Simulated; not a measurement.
# Sr2TaGaO6 (I4/m): converging the G0W0 gap, part 2 of 2

How do accuracy and time trade against each other in G0W0 on Sr2TaGaO6 (I4/m)?

G0W0 on r2SCAN, plane waves, PAW; PAW set soft_1. Known limits of the many-body steps: not at the basis limit; no spin-orbit coupling; coarse k mesh.

So far. Step 4 (563 empty bands, screening to 160 eV): Against the run with 4×4×4 mesh, 262 empty bands, screening to 96 eV, PAW set soft_1 files, the gap moves by +0.05 eV.

## Step 5: Changing the k mesh: 2×2×2 mesh, 262 empty bands, screening to 96 eV, PAW set soft_1 files

Only the mesh changes. It samples the long-range screening, which converges on its own terms. Bands and cutoff differ from the step before, so it is read against an earlier run that matches them.

Contents of input.yaml:

```yaml
crystal:
  lattice:
    - [-2.787695, 2.787695, 3.94745]
    - [2.787695, -2.787695, 3.94745]
    - [2.787695, 2.787695, -3.94745]
  atoms:
    - { symbol: Sr, position: [0.75, 0.25, 0.5] }
    - { symbol: Sr, position: [0.25, 0.75, 0.5] }
    - { symbol: Ta, position: [0.5, 0.5, 0.0] }
    - { symbol: Ga, position: [0.0, 0.0, 0.0] }
    - { symbol: O, position: [0.2499, 0.2499, 0.0] }
    - { symbol: O, position: [0.7501, 0.7501, 0.0] }
    - { symbol: O, position: [0.2327, 0.2671, 0.4998] }
    - { symbol: O, position: [0.2671, 0.7673, 0.0344] }
    - { symbol: O, position: [0.7673, 0.7329, 0.5002] }
    - { symbol: O, position: [0.7329, 0.2327, 0.9656] }
kpoints:
  mp_grid: { grid: [2, 2, 2] }
hamiltonian:
  xc: r2scan
  pseudopotentials: { kind: paw, paw: { folder: soft_1 } }
scf:
  occupations: { method: fixed }
gw:
  n_empty_bands: 262
  ecut_chi: 96
  qp_bands: [v3, c3]
  qp_kpoints: band_edges
  screening: { model: contour_deformation }
```

Command:

```bash
> dft run input.yaml --threads 2 --pin off --max-ram 92160MiB --backend cuda --events-out ev --progress --plain --runs-dir out --devices 1 --max-vram 13GiB
```

Numbers of over 12 decimals in the logs are rounded to 6 here.

Output:

```text
GPUs: using 1 of 1 available (devices: 1).
[...]
GPU FFT provider: cuFFT
GPU libraries: cuBLAS 13.8.2, cuFFT 12.4.0, cuSOLVER 12.3.4
Crystal: 10 atoms, lattice volume = 122.706 Å³
Basis set: ecut = 500 eV, 3119 PW (Γ), exchange–correlation on 180×180×180 points (64 copies of the dense FFT grid, shifted against one another)
Bands: 51, of which v1, the nominal top of the filled ones, is band 41 counted from 1 (40 counted from 0)
[...]
1    40      8.7296   -25.9442     4.6462   -20.9800  0.7712     8.4103     8.4116  root
[...]
3    41      9.6037   -26.1420     4.6638   -21.2331  0.7712     9.3580     9.3586  root
     3    42     14.4000   -13.3188    -4.6741   -19.1282  0.8114    15.5484    15.5353  root
     3    43     15.3824   -15.4806    -4.4974   -21.3561  0.7943    16.7820    16.7605  root
     3    44     15.3824   -15.4806    -4.4974   -21.3561  0.7943    16.7820    16.7605  root
[key lines of the parts left out:]
SCF converged after 9 iterations
Free energy (F): -24271.932127 eV
Fermi energy:    9.693379 eV
```

Run time: 13 s. Hardware: 1 × NVIDIA H100 80GB HBM3 (shared by 6 runs) with 2 threads of AMD EPYC 7R13 (Zen 3), shared host; peak memory 1.4 GiB.

Numbers from this step:

| Quantity | Value |
| --- | --- |
| bands summed | 303 |
| RPA ε∞ on this mesh (eigenvalues) | 4.370, 4.370, 4.385 |
| plane waves in the screening matrix | 259 |
| G0W0 gap on the mesh | 5.870 eV |
| k of the valence top | 0, 0, 0 |
| k of the conduction bottom | 0, 0, 0 |
| starting gap on the mesh | 4.526 eV |
| least direct G0W0 gap on the computed points | 5.870 eV |

Against the run with 4×4×4 mesh, 262 empty bands, screening to 96 eV, PAW set soft_1 files, the gap moves by −0.07 eV, while the start moved by −0.04 eV.

## Step 6: Changing the frequency model: 4×4×4 mesh, 262 empty bands, screening to 96 eV, plasmon pole, PAW set soft_1 files

A plasmon pole stands in for the full frequency dependence of the screening; this run shows what that costs in accuracy.

Changes to input.yaml since step 5:

```diff
@@ -17,3 +17,3 @@
 kpoints:
-  mp_grid: { grid: [2, 2, 2] }
+  mp_grid: { grid: [4, 4, 4] }
 hamiltonian:
@@ -28,2 +28,2 @@
   qp_kpoints: band_edges
-  screening: { model: contour_deformation }
+  screening: { model: godby_needs }
```

Output:

```text
GPUs: using 1 of 1 available (devices: 1).
[...]
GPU FFT provider: cuFFT
GPU libraries: cuBLAS 13.8.2, cuFFT 12.4.0, cuSOLVER 12.3.4
Crystal: 10 atoms, lattice volume = 122.706 Å³
Basis set: ecut = 500 eV, 3119 PW (Γ), exchange–correlation on 180×180×180 points (64 copies of the dense FFT grid, shifted against one another)
Bands: 51, of which v1, the nominal top of the filled ones, is band 41 counted from 1 (40 counted from 0)
[...]
1    40      9.1144   -25.8297     4.6012   -20.9406  0.7989     8.8262     8.8265  root
[...]
13    41      9.5658   -26.0656     4.6025   -21.2391  0.7974     9.3415     9.3418  root
    13    42     14.4073   -13.4338    -4.4869   -19.1319  0.8392    15.6247    15.6186  root
    13    43     15.3806   -15.4790    -4.3535   -21.3446  0.8241    16.9014    16.8927  root
    13    44     15.3806   -15.4790    -4.3535   -21.3446  0.8241    16.9014    16.8927  root
[key lines of the parts left out:]
SCF converged after 9 iterations
Free energy (F): -24272.170616 eV
Fermi energy:    9.653866 eV
```

Elapsed: 78 s, on 1 × NVIDIA H100 80GB HBM3 (shared by 6 runs) with 2 threads; peak memory 2.2 GiB.

This step gave:

| Item | Value |
| --- | --- |
| bands summed | 303 |
| plasmon-pole fit frequency | 30.36 eV |
| RPA ε∞ on this mesh (eigenvalues) | 3.909, 3.909, 3.923 |
| plane waves in the screening matrix | 259 |
| G0W0 gap on the mesh | 5.953 eV |
| k of the valence top | 0, 0, 0 |
| k of the conduction bottom | 0, 0, 0 |
| starting gap on the mesh | 4.569 eV |
| least direct G0W0 gap on the computed points | 5.953 eV |

Against the run with 4×4×4 mesh, 262 empty bands, screening to 96 eV, PAW set soft_1 files, the gap moves by +0.009 eV.

## Step 7: Changing the files: 4×4×4 mesh, 262 empty bands, screening to 96 eV, hard PAW files

Other atomic data (hard PAW) test the pseudisation: the cutoff goes from 500 to 1300 eV and the valence electrons from 82 to 104, which opens shells that were frozen.

This step: G0W0 on r2SCAN, plane waves, PAW.

Changes to input.yaml since step 6:

```diff
@@ -20,3 +20,3 @@
   xc: r2scan
-  pseudopotentials: { kind: paw, paw: { folder: soft_1 } }
+  pseudopotentials: { kind: paw, source: dft }
 scf:
@@ -28,2 +28,2 @@
   qp_kpoints: band_edges
-  screening: { model: godby_needs }
+  screening: { model: contour_deformation }
```

Output:

```text
GPUs: using 1 of 1 available (devices: 1).
[...]
GPU FFT provider: cuFFT
GPU libraries: cuBLAS 13.8.2, cuFFT 12.4.0, cuSOLVER 12.3.4
Crystal: 10 atoms, lattice volume = 122.706 Å³
Basis set: ecut = 1300 eV, 13107 PW (Γ), exchange–correlation on 384×384×384 points (64 copies of the dense FFT grid, shifted against one another)
Bands: 63, of which v1, the nominal top of the filled ones, is band 52 counted from 1 (51 counted from 0)
[...]
1    51     10.0245   -25.8480     4.5751   -20.9578  0.7732     9.7082     9.7093  root
[...]
13    52     10.4741   -26.0595     4.5663   -21.2315  0.7738    10.2118    10.2125  root
    13    53     15.3169   -13.4200    -4.5644   -19.1209  0.8139    16.4657    16.4534  root
    13    54     16.2925   -15.4582    -4.4891   -21.3330  0.7945    17.6999    17.6782  root
    13    55     16.2925   -15.4582    -4.4891   -21.3330  0.7945    17.6999    17.6782  root
[key lines of the parts left out:]
SCF converged after 9 iterations
Free energy (F): -35751.013889 eV
Fermi energy:    10.561786 eV
```

Elapsed: 75 s, on 1 × NVIDIA H100 80GB HBM3 (shared by 6 runs) with 2 threads; peak memory 5 GiB; 1.9 min of CPU time.

This step gave:

```
bands summed                                 : 314
RPA ε∞ on this mesh (eigenvalues)            : 3.920, 3.920, 3.934
plane waves in the screening matrix          : 259
G0W0 gap on the mesh                         : 5.930 eV
k of the valence top                         : 0, 0, 0
k of the conduction bottom                   : 0, 0, 0
starting gap on the mesh                     : 4.569 eV
least direct G0W0 gap on the computed points : 5.930 eV
```

Against the run with 4×4×4 mesh, 262 empty bands, screening to 96 eV, PAW set soft_1 files, the gap moves by −0.014 eV.

## Step 8: Convergence and cost

Times are wall times on 1 × NVIDIA H100 80GB HBM3 (shared by 6 runs) with 2 threads of AMD EPYC 7R13 (Zen 3), shared host, good to a factor of about two.

```
 mesh           files            frequency  bands summed  cutoff (eV)  start (eV)  G0W0 (eV)  time  host memory (GiB)
4×4×4  PAW set soft_1  contour deformation           133           48       4.569      6.104  26 s                1.5
4×4×4  PAW set soft_1  contour deformation           303           96       4.569      5.944  27 s                1.7
4×4×4  PAW set soft_1  contour deformation           604          160       4.569      5.995  97 s                2.5
2×2×2  PAW set soft_1  contour deformation           303           96       4.526      5.870  13 s                1.4
4×4×4  PAW set soft_1         plasmon pole           303           96       4.569      5.953  78 s                2.2
4×4×4        hard PAW  contour deformation           314           96       4.569      5.930  75 s                5.0
```

How the two edges are built up, in eV (the quasiparticle level is the starting level plus Σx plus Σc less Vxc):

```
      run               edge  start      Σx     Σc     Vxc     Z     QP
133 bands        valence top   9.65  -26.21   4.79  -21.38  0.78   9.62
133 bands  conduction bottom  14.22  -13.23  -3.91  -18.64  0.82  15.72
303 bands        valence top   9.65  -26.21   4.58  -21.38  0.77   9.41
303 bands  conduction bottom  14.22  -13.23  -4.28  -18.64  0.82  15.36
604 bands        valence top   9.65  -26.21   4.34  -21.38  0.77   9.17
604 bands  conduction bottom  14.22  -13.23  -4.47  -18.64  0.82  15.16
```

## Step 9: Results

* 133 bands, 48 eV: 6.104 eV
* 303 bands, 96 eV: 5.944 eV
* 604 bands, 160 eV: 5.995 eV
* mesh and start: 4×4×4, r2SCAN

**Reading.** From 133 to 604 bands the gap moves by −0.11 eV while the time grows 3.7-fold. Σc changes by −0.45 eV at the valence top and −0.56 eV at the conduction bottom, so the levels themselves move more than the gap between them. The gap turns back along the series, so no limit is drawn from it. On the 2×2×2 mesh in place of 4×4×4 the gap differs by −0.07 eV, of which −0.04 eV is already in the start. The plasmon-pole model gives +0.01 eV against contour deformation, 1 % of the correction, and saved no time in this program. Hard PAW files move the gap by −0.01 eV at equal bands and cutoff, +0.0002 eV of it in the start. The many-body steps are scalar-relativistic: spin-orbit coupling is not in them.

[Paths, hosts, dates, memory and timing lines, banners, echoed tables and standing remarks are left out of the program output.]

[Logs are printed without paths, hosts, clocks, repeated set-up lines and the standing remarks that a program may print on its own settings, such as how far it seeks lower states.]

[Runs of the session that timed out or met a known fault of the program may be left out.]

[Cells called generated may have been cut or substituted from an entry of the Crystallography Open Database or the Materials Project.]

[Hosts, paths, dates, database ids (printed as entryN), source tags and the programs' standing remarks are cut or masked in the printed files.]
